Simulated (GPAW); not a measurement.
# FeCo (Wairauite): optical spectrum from first principles

Aim: the dielectric function of FeCo (Wairauite), and the optical constants that follow from it.

Program: GPAW 26.7.0. Level of theory: DFT, PBE, plane-wave PAW (GPAW data sets), scalar-relativistic, RPA, optical limit. Results are calculated unless marked as measured.

**1. Starting point**

Symmetry: Pm-3m, No. 221, cubic system. The conventional cell has a = 2.857 Å, b = 2.857 Å, c = 2.857 Å, α = 90.00°, β = 90.00°, γ = 90.00°. Co has 8 Fe at 2.47 Å nearest. Nearest to Fe lie 8 Co at 2.47 Å. Farther neighbours are not listed.

**2. Ground state**

The self-consistent density comes first; it also tells whether there is a gap, which decides the occupations and the need for a Drude term.

This step: DFT, PBE, plane-wave PAW (GPAW data sets), scalar-relativistic, ground state (GPAW 26.7.0).

gs.py

```python
from ase import Atoms
from ase.dft.bandgap import bandgap
from gpaw import GPAW, PW, FermiDirac

atoms = Atoms(['Co', 'Fe'],
              cell=[[2.857000000000, 0.000000000000, 0.000000000000],
                    [0.000000000000, 2.857000000000, 0.000000000000],
                    [0.000000000000, 0.000000000000, 2.857000000000]],
              scaled_positions=[[0.000000000000, 0.000000000000, 0.000000000000],
                                [0.500000000000, 0.500000000000, 0.500000000000]],
              pbc=[True, True, True])
atoms.set_initial_magnetic_moments([2.0, 3.0])
atoms.calc = GPAW(mode=PW(400), xc='PBE', kpts={'size': (8, 8, 8), 'gamma': True},
                  occupations=FermiDirac(0.05), maxiter=150, txt='gs.txt')
print('energy (eV)', atoms.get_potential_energy())
print('Fermi level (eV)', atoms.calc.get_fermi_level())
print('valence electrons', atoms.calc.get_number_of_electrons())
print('gap (eV)', bandgap(atoms.calc, output=None)[0])
print('direct gap (eV)', bandgap(atoms.calc, direct=True, output=None)[0])
print('moments', atoms.get_magnetic_moments().round(3).tolist())
atoms.calc.write('gs.gpw')
```

Started as:

```
OMP_NUM_THREADS=1 python gs.py
```

Numbers of over 12 decimals in the logs are rounded to 6 here.

Output:

```text
__  _  _
 | _ |_)|_||  |
 |__||  | ||/\| - 26.7.0

Versions:
  Python: 3.12.14
  ASE:    3.29.0
  Numpy:  2.5.5
  Scipy:  1.18.1
  Libxc:  7.0.0

Input parameters:
  mode=PW(ecut=400.0),
  kpts=MonkhorstPack(size=(8, 8, 8), gamma=True),
  maxiter=150,
  occupations=Occupations(name='fermi-dirac', width=0.05, fixmagmom=False),
  xc=XC(name='PBE')

Diagonalizing LCAO Hamiltonian
Converting LCAO to pw mode
   .------.
  /|      |
 * |      |
 | | Fe   |
 | .------.
 |/      /
 Co-----*

Atoms  # Å, Bohr magnetons
|   | symbol |        x |        y |        z |    initial magnetic moments |
| 0 |     Co | 0.000000 | 0.000000 | 0.000000 | ( 0.0000,  0.0000,  2.0000) |
| 1 |     Fe | 1.428500 | 1.428500 | 1.428500 | ( 0.0000,  0.0000,  3.0000) |

Unit cell  # Å
| periodic |        x |        y |        z |  lengths |    angles |
|      yes | 2.857000 | 0.000000 | 0.000000 | 2.857000 | 90.000000 |
|      yes | 0.000000 | 2.857000 | 0.000000 | 2.857000 | 90.000000 |
|      yes | 0.000000 | 0.000000 | 2.857000 | 2.857000 | 90.000000 |

Number of symmetries: 48
Symmetry operations  # r_c * U_cc + t_c -> r_c
|    | kind |            matrix            |
|  0 |  E   |  1, 0, 0,  0, 1, 0,  0, 0, 1 |
|  1 |  σ   |  1, 0, 0,  0, 1, 0,  0, 0,-1 |
|  2 |  σ   |  1, 0, 0,  0, 0, 1,  0, 1, 0 |
|  3 |  C4  |  1, 0, 0,  0, 0, 1,  0,-1, 0 |
|  4 |  C4  |  1, 0, 0,  0, 0,-1,  0, 1, 0 |
|  5 |  σ   |  1, 0, 0,  0, 0,-1,  0,-1, 0 |
|  6 |  σ   |  1, 0, 0,  0,-1, 0,  0, 0, 1 |
|  7 |  C2  |  1, 0, 0,  0,-1, 0,  0, 0,-1 |
|  8 |  σ   |  0, 1, 0,  1, 0, 0,  0, 0, 1 |
|  9 |  C2  |  0, 1, 0,  1, 0, 0,  0, 0,-1 |
| 10 |  C3  |  0, 1, 0,  0, 0, 1,  1, 0, 0 |
| 11 |  S6  |  0, 1, 0,  0, 0, 1, -1, 0, 0 |
| 12 |  S6  |  0, 1, 0,  0, 0,-1,  1, 0, 0 |
| 13 |  C3  |  0, 1, 0,  0, 0,-1, -1, 0, 0 |
| 14 |  C4  |  0, 1, 0, -1, 0, 0,  0, 0, 1 |
| 15 |  S4  |  0, 1, 0, -1, 0, 0,  0, 0,-1 |
| 16 |  C3  |  0, 0, 1,  1, 0, 0,  0, 1, 0 |
| 17 |  S6  |  0, 0, 1,  1, 0, 0,  0,-1, 0 |
| 18 |  σ   |  0, 0, 1,  0, 1, 0,  1, 0, 0 |
| 19 |  C4  |  0, 0, 1,  0, 1, 0, -1, 0, 0 |
| 20 |  C2  |  0, 0, 1,  0,-1, 0,  1, 0, 0 |
| 21 |  S4  |  0, 0, 1,  0,-1, 0, -1, 0, 0 |
| 22 |  S6  |  0, 0, 1, -1, 0, 0,  0, 1, 0 |
| 23 |  C3  |  0, 0, 1, -1, 0, 0,  0,-1, 0 |
| 24 |  S6  |  0, 0,-1,  1, 0, 0,  0, 1, 0 |
| 25 |  C3  |  0, 0,-1,  1, 0, 0,  0,-1, 0 |
| 26 |  C4  |  0, 0,-1,  0, 1, 0,  1, 0, 0 |
| 27 |  σ   |  0, 0,-1,  0, 1, 0, -1, 0, 0 |
| 28 |  S4  |  0, 0,-1,  0,-1, 0,  1, 0, 0 |
| 29 |  C2  |  0, 0,-1,  0,-1, 0, -1, 0, 0 |
| 30 |  C3  |  0, 0,-1, -1, 0, 0,  0, 1, 0 |
| 31 |  S6  |  0, 0,-1, -1, 0, 0,  0,-1, 0 |
| 32 |  C4  |  0,-1, 0,  1, 0, 0,  0, 0, 1 |
| 33 |  S4  |  0,-1, 0,  1, 0, 0,  0, 0,-1 |
| 34 |  S6  |  0,-1, 0,  0, 0, 1,  1, 0, 0 |
| 35 |  C3  |  0,-1, 0,  0, 0, 1, -1, 0, 0 |
| 36 |  C3  |  0,-1, 0,  0, 0,-1,  1, 0, 0 |
| 37 |  S6  |  0,-1, 0,  0, 0,-1, -1, 0, 0 |
| 38 |  σ   |  0,-1, 0, -1, 0, 0,  0, 0, 1 |
| 39 |  C2  |  0,-1, 0, -1, 0, 0,  0, 0,-1 |
| 40 |  σ   | -1, 0, 0,  0, 1, 0,  0, 0, 1 |
| 41 |  C2  | -1, 0, 0,  0, 1, 0,  0, 0,-1 |
| 42 |  C2  | -1, 0, 0,  0, 0, 1,  0, 1, 0 |
| 43 |  S4  | -1, 0, 0,  0, 0, 1,  0,-1, 0 |
| 44 |  S4  | -1, 0, 0,  0, 0,-1,  0, 1, 0 |
| 45 |  C2  | -1, 0, 0,  0, 0,-1,  0,-1, 0 |
| 46 |  C2  | -1, 0, 0,  0,-1, 0,  0, 0, 1 |
| 47 |  i   | -1, 0, 0,  0,-1, 0,  0, 0,-1 |

BZ-sampling:
  Number of BZ points: 512
  Number of IBZ points: 35

  Monkhorst-Pack size: [8, 8, 8]
  Monkhorst-Pack shift: [0.0625, 0.0625, 0.0625]

K-points  # in reciprocal-cell coordinates
|     |                                coordinates |     weight |
|   0 | (  0.00000000,   0.00000000,   0.00000000) | 0.00195312 |
|   1 | (  0.12500000,   0.00000000,   0.00000000) | 0.01171875 |
|   2 | (  0.12500000,   0.12500000,   0.00000000) | 0.02343750 |
|   3 | (  0.12500000,   0.12500000,   0.12500000) | 0.01562500 |
|   4 | (  0.25000000,   0.00000000,   0.00000000) | 0.01171875 |
|   5 | (  0.25000000,   0.12500000,   0.00000000) | 0.04687500 |
|   6 | (  0.25000000,   0.12500000,   0.12500000) | 0.04687500 |
|   7 | (  0.25000000,   0.25000000,   0.00000000) | 0.02343750 |
|   8 | (  0.25000000,   0.25000000,   0.12500000) | 0.04687500 |
|   9 | (  0.25000000,   0.25000000,   0.25000000) | 0.01562500 |
| ... |                                            |            |
|  34 | (  0.50000000,   0.50000000,   0.50000000) | 0.00195312 |

Plane wave coefficients: 441
Cutoff: 400.0 eV

Spin-components: 2 (collinear spins)
Bands:           18
Projectors:      12
Spin-degeneracy: 1
Datatype:        complex128

Parallelization:
  kpt:    1
  domain: 1
  band:   1

Density:
  Valence electrons: 17.0
  Components: 2
  Grid points: [14 14 14]
  Charge: 0.0  # |e|

Potential:
  Grid points: [14 14 14]

species:
  Co:
    name:    Cobalt
    id:
    Z:       27.0
    valence: 9
    core:    18
    charge:  0.0  # [|e|]
    compensation charges:
      type: gauss
      rc: 0.32  # [Å]
      lmax: 2
    cutoffs:
      filter: 1.87  # [Å]
      core: 2.55  # [Å]
    projectors
    | kind |    occ | energy [eV] | rcut [Å] |
    |   4s |  2.000 |      -5.469 |    1.005 |
    |   4p |  0.000 |      -1.277 |    1.058 |
    |   3d |  7.000 |      -8.205 |    1.005 |
    |    s |        |      21.742 |    1.005 |
    |    p |        |      25.934 |    1.058 |
    |    d |        |      19.007 |    1.005 |

    Using partial waves for Co as LCAO basis

  Fe:
    name:    Iron
    id:
    Z:       26.0
    valence: 8
    core:    18
    charge:  0.0  # [|e|]
    compensation charges:
      type: gauss
      rc: 0.33  # [Å]
      lmax: 2
    cutoffs:
      filter: 2.06  # [Å]
      core: 2.67  # [Å]
    projectors
    | kind |    occ | energy [eV] | rcut [Å] |
    |   4s |  2.000 |      -5.291 |    1.164 |
    |   4p |  0.000 |      -1.326 |    1.058 |
    |   3d |  6.000 |      -7.505 |    1.058 |
    |    s |        |      21.920 |    1.164 |
    |    p |        |      25.885 |    1.058 |
    |    d |        |      19.706 |    1.058 |

    Using partial waves for Fe as LCAO basis

Reference energy: -72522.164506  # eV

eigensolver:
  PPCG
  Converge bands: occupied
  niter=2

density mixing:
  MSR1-Mixer
  Pratt-step length: 0.05
  Maximum mixing coefficient: 0.75
  Old densities: 10
  SVD Regularization: 0.005
  Good broyden scale: 1.0
  Trust region scale: 1.0
  Backstep threshold: 4.0
  History deletion threshold: 6.0
  Fourier metric: weight=20.0, sigma=0.015

occupation numbers:
  Fermi-Dirac:
    width: 0.0500  # eV

poisson solver:
  ecut: 3200.0  # eV

xc functional:
  name: PBE with 2 nearest neighbor stencil

convergence criteria:
- Maximum [total energy] change in last 3 cyles: 0.0005 eV / valence electron
- Maximum integral of absolute [dens]ity change: 0.0001 electrons / valence electron
- Maximum integral of absolute [eigenst]ate change: 4e-08 eV^2 / valence electron
maximum number of iterations: 150

SCF iterations
|iter     |      energy | eigst |  dens |  magmom |
|iter:   1||  -16.890949 | +0.32 |       |  +5.0083|
|iter:   2||  -16.848886 | -1.83 | -1.03 |  +4.9913|
|iter:   3||  -16.850232 | -3.20 | -1.14 |  +4.9579|
|iter:   4||  -16.895463 | -2.86 | -1.21 |  +4.8825|
|iter:   5||  -16.947278 | -3.52 | -1.33 |  +4.8144|
|iter:   6||  -17.016552 | -3.01 | -1.42 |  +4.6798|
|iter:   7||  -17.030387 | -3.06 | -1.69 |  +4.5765|
|iter:   8||  -17.031394 | -4.86 | -2.32 |  +4.5961|
|iter:   9||  -17.032021c| -4.45 | -2.49 |  +4.6227|
|iter:  10||  -17.032042c| -6.15 | -3.24 |  +4.6256|
|iter:  11||  -17.032047c| -6.98 | -3.65 |  +4.6270|
|iter:  12||  -17.032047c| -7.90c| -4.27c|  +4.6270|

Converged in 12 steps
SCF loop duration: 10.580 s (0.882 s/step)
Energy contributions relative to reference atoms: (reference = -72522.164506)

Energy contributions:
  Kinetic:          15.296223
  Coulomb:         -12.913621
  Zero:              0.696328
  External:          0.000000
  Xc:              -20.106370
  Entropy:          -0.009213
  Spinorbit:         0.000000
  ----------------------------
  Free energy:     -17.036653
  Extrapolated:    -17.032047

dipole moment: (-7.726784, -7.726784, -7.726784)  # |e|*Ang

Total magnetic moment: (0.000000, 0.000000, 4.626985)

Local magnetic moments
|        x |        y |        z |
| 0.000000 | 0.000000 | 1.844860 |  # Co   0
| 0.000000 | 0.000000 | 2.844283 |  # Fe   1

Fermi level: 10.213
Eigenvalues  # (at kpt = [0.000, 0.000, 0.000])
| band index |      eig [eV] | occ [0-1] |      eig [eV] | occ [0-1] |
|          0 |         1.139 |     1.000 |         1.302 |     1.000 |
|          1 |         4.845 |     1.000 |         6.785 |     1.000 |
|          2 |         4.845 |     1.000 |         6.785 |     1.000 |
|          3 |         7.140 |     1.000 |         9.107 |     1.000 |
|          4 |         7.140 |     1.000 |         9.107 |     1.000 |
|          5 |         7.140 |     1.000 |         9.107 |     1.000 |
|          6 |         8.192 |     1.000 |        11.073 |     0.000 |
|          7 |         8.192 |     1.000 |        11.073 |     0.000 |
|          8 |         9.296 |     1.000 |        11.762 |     0.000 |
|          9 |         9.296 |     1.000 |        11.762 |     0.000 |
|         10 |         9.296 |     1.000 |        11.762 |     0.000 |
|         11 |        19.104 |     0.000 |        19.377 |     0.000 |
|         12 |        19.104 |     0.000 |        19.377 |     0.000 |
|         13 |        19.104 |     0.000 |        19.377 |     0.000 |
|         14 |        24.679 |     0.000 |        25.773 |     0.000 |
|         15 |        24.679 |     0.000 |        25.773 |     0.000 |
|        ... |               |           |               |           |
|         17 |        35.432 |     0.000 |        37.509 |     0.000 |

No gap
No difference between direct/indirect transitions

--- standard output ---
energy (eV) -17.032047
Fermi level (eV) 10.212936
valence electrons 17.0
gap (eV) 0.0
direct gap (eV) 0.0
moments [1.845, 2.844]
```

It took 12 s on 1 thread of Arm Neoverse V2, shared host; peak memory 0.13 GiB.

This step gave:

| Quantity | Value |
| --- | --- |
| energy | -17.03 eV |
| Fermi energy | 10.21 eV |
| electrons | 17 |
| site moments | 1.845, 2.844 μB |

There are states at the Fermi level within the smearing, so the occupations stay smeared and the carriers get a Drude term.

**3. Bands for the response**

The response needs many more empty bands than the density does.

This step: DFT, PBE, plane-wave PAW (GPAW data sets), scalar-relativistic, bands at fixed density (GPAW 26.7.0).

nscf.py

```python
from ase.dft.bandgap import bandgap
from gpaw import GPAW, FermiDirac

calc = GPAW('gs.gpw').fixed_density(kpts={'size': (16, 16, 16), 'gamma': True}, nbands=30, convergence={'bands': 24},
                                    occupations=FermiDirac(0.05), txt='nscf.txt')
print('gap (eV)', bandgap(calc, output=None)[0])
print('direct gap (eV)', bandgap(calc, direct=True, output=None)[0])
print('top band over the Fermi level (eV)', min(calc.get_eigenvalues(kpt=k)[23] for k in range(len(calc.get_ibz_k_points()))) - calc.get_fermi_level())
calc.write('full.gpw', mode='all')
```

Started as:

```
OMP_NUM_THREADS=1 python nscf.py
```

Output:

```text
Diagonalizing LCAO Hamiltonian
Converting LCAO to pw mode
convergence criteria:
- Maximum integral of absolute [eigenst]ate change: 4e-08 eV^2 / valence electron
maximum number of iterations: 150

SCF iterations
|iter     |      energy | eigst |  dens |  magmom |
|iter:   1||             | +2.20 |       |  +4.6270|
|iter:   2||             | +1.17 |       |  +4.6270|
|iter:   3||             | +0.34 |       |  +4.6270|
|iter:   4||             | -1.46 |       |  +4.6270|
|iter:   5||             | -2.47 |       |  +4.6270|
|iter:   6||             | -3.45 |       |  +4.6270|
|iter:   7||             | -4.18 |       |  +4.6270|
|iter:   8||             | -4.54 |       |  +4.6270|
|iter:   9||             | -4.79 |       |  +4.6270|
|iter:  10||             | -4.98 |       |  +4.6270|
|iter:  11||             | -5.14 |       |  +4.6270|
|iter:  12||             | -5.31 |       |  +4.6270|
|iter:  13||             | -5.47 |       |  +4.6270|
|iter:  14||             | -5.63 |       |  +4.6270|
|iter:  15||             | -5.78 |       |  +4.6270|
|iter:  16||             | -5.92 |       |  +4.6270|
[...]
|iter:  20||             | -6.47 |       |  +4.6270|
|iter:  21||             | -6.61 |       |  +4.6270|
|iter:  22||             | -6.72 |       |  +4.6270|
|iter:  23||             | -6.85 |       |  +4.6270|
|iter:  24||             | -6.97 |       |  +4.6270|
|iter:  25||             | -7.10 |       |  +4.6270|
|iter:  26||             | -7.21 |       |  +4.6270|
|iter:  27||             | -7.32 |       |  +4.6270|
|iter:  28||             | -7.45c|       |  +4.6270|
SCF steps: 28
  __  _  _
 | _ |_)|_||  |
 |__||  | ||/\| - 26.7.0

Versions:
  Python: 3.12.14
  ASE:    3.29.0
  Numpy:  2.5.5
  Scipy:  1.18.1
  Libxc:  7.0.0

Input parameters:
  mode=PW(ecut=400.0),
  convergence={'bands': 24},
  gpts=array([14, 14, 14]),
  kpts=MonkhorstPack(size=(16, 16, 16), gamma=True),
  maxiter=150,
  nbands=30,
  occupations=Occupations(name='fermi-dirac', width=0.05, fixmagmom=False),
  parallel={},
  xc=XC(name='PBE')

--- standard output ---
gap (eV) 0.0
direct gap (eV) 0.0
top band over the Fermi level (eV) 25.323544
```

It took 2 min on 1 thread; peak memory 0.25 GiB.

(Part 1 of 2 ends here.)

[Machine, clock and banner lines and Python warnings are left out of the logs.]

[Logs are printed without paths, hosts, clocks, repeated set-up lines and the standing remarks that a program may print on its own settings, such as how far it seeks lower states.]

[Hosts, paths, dates, database ids (printed as entryN), source tags and the programs' standing remarks are cut or masked in the printed files.]
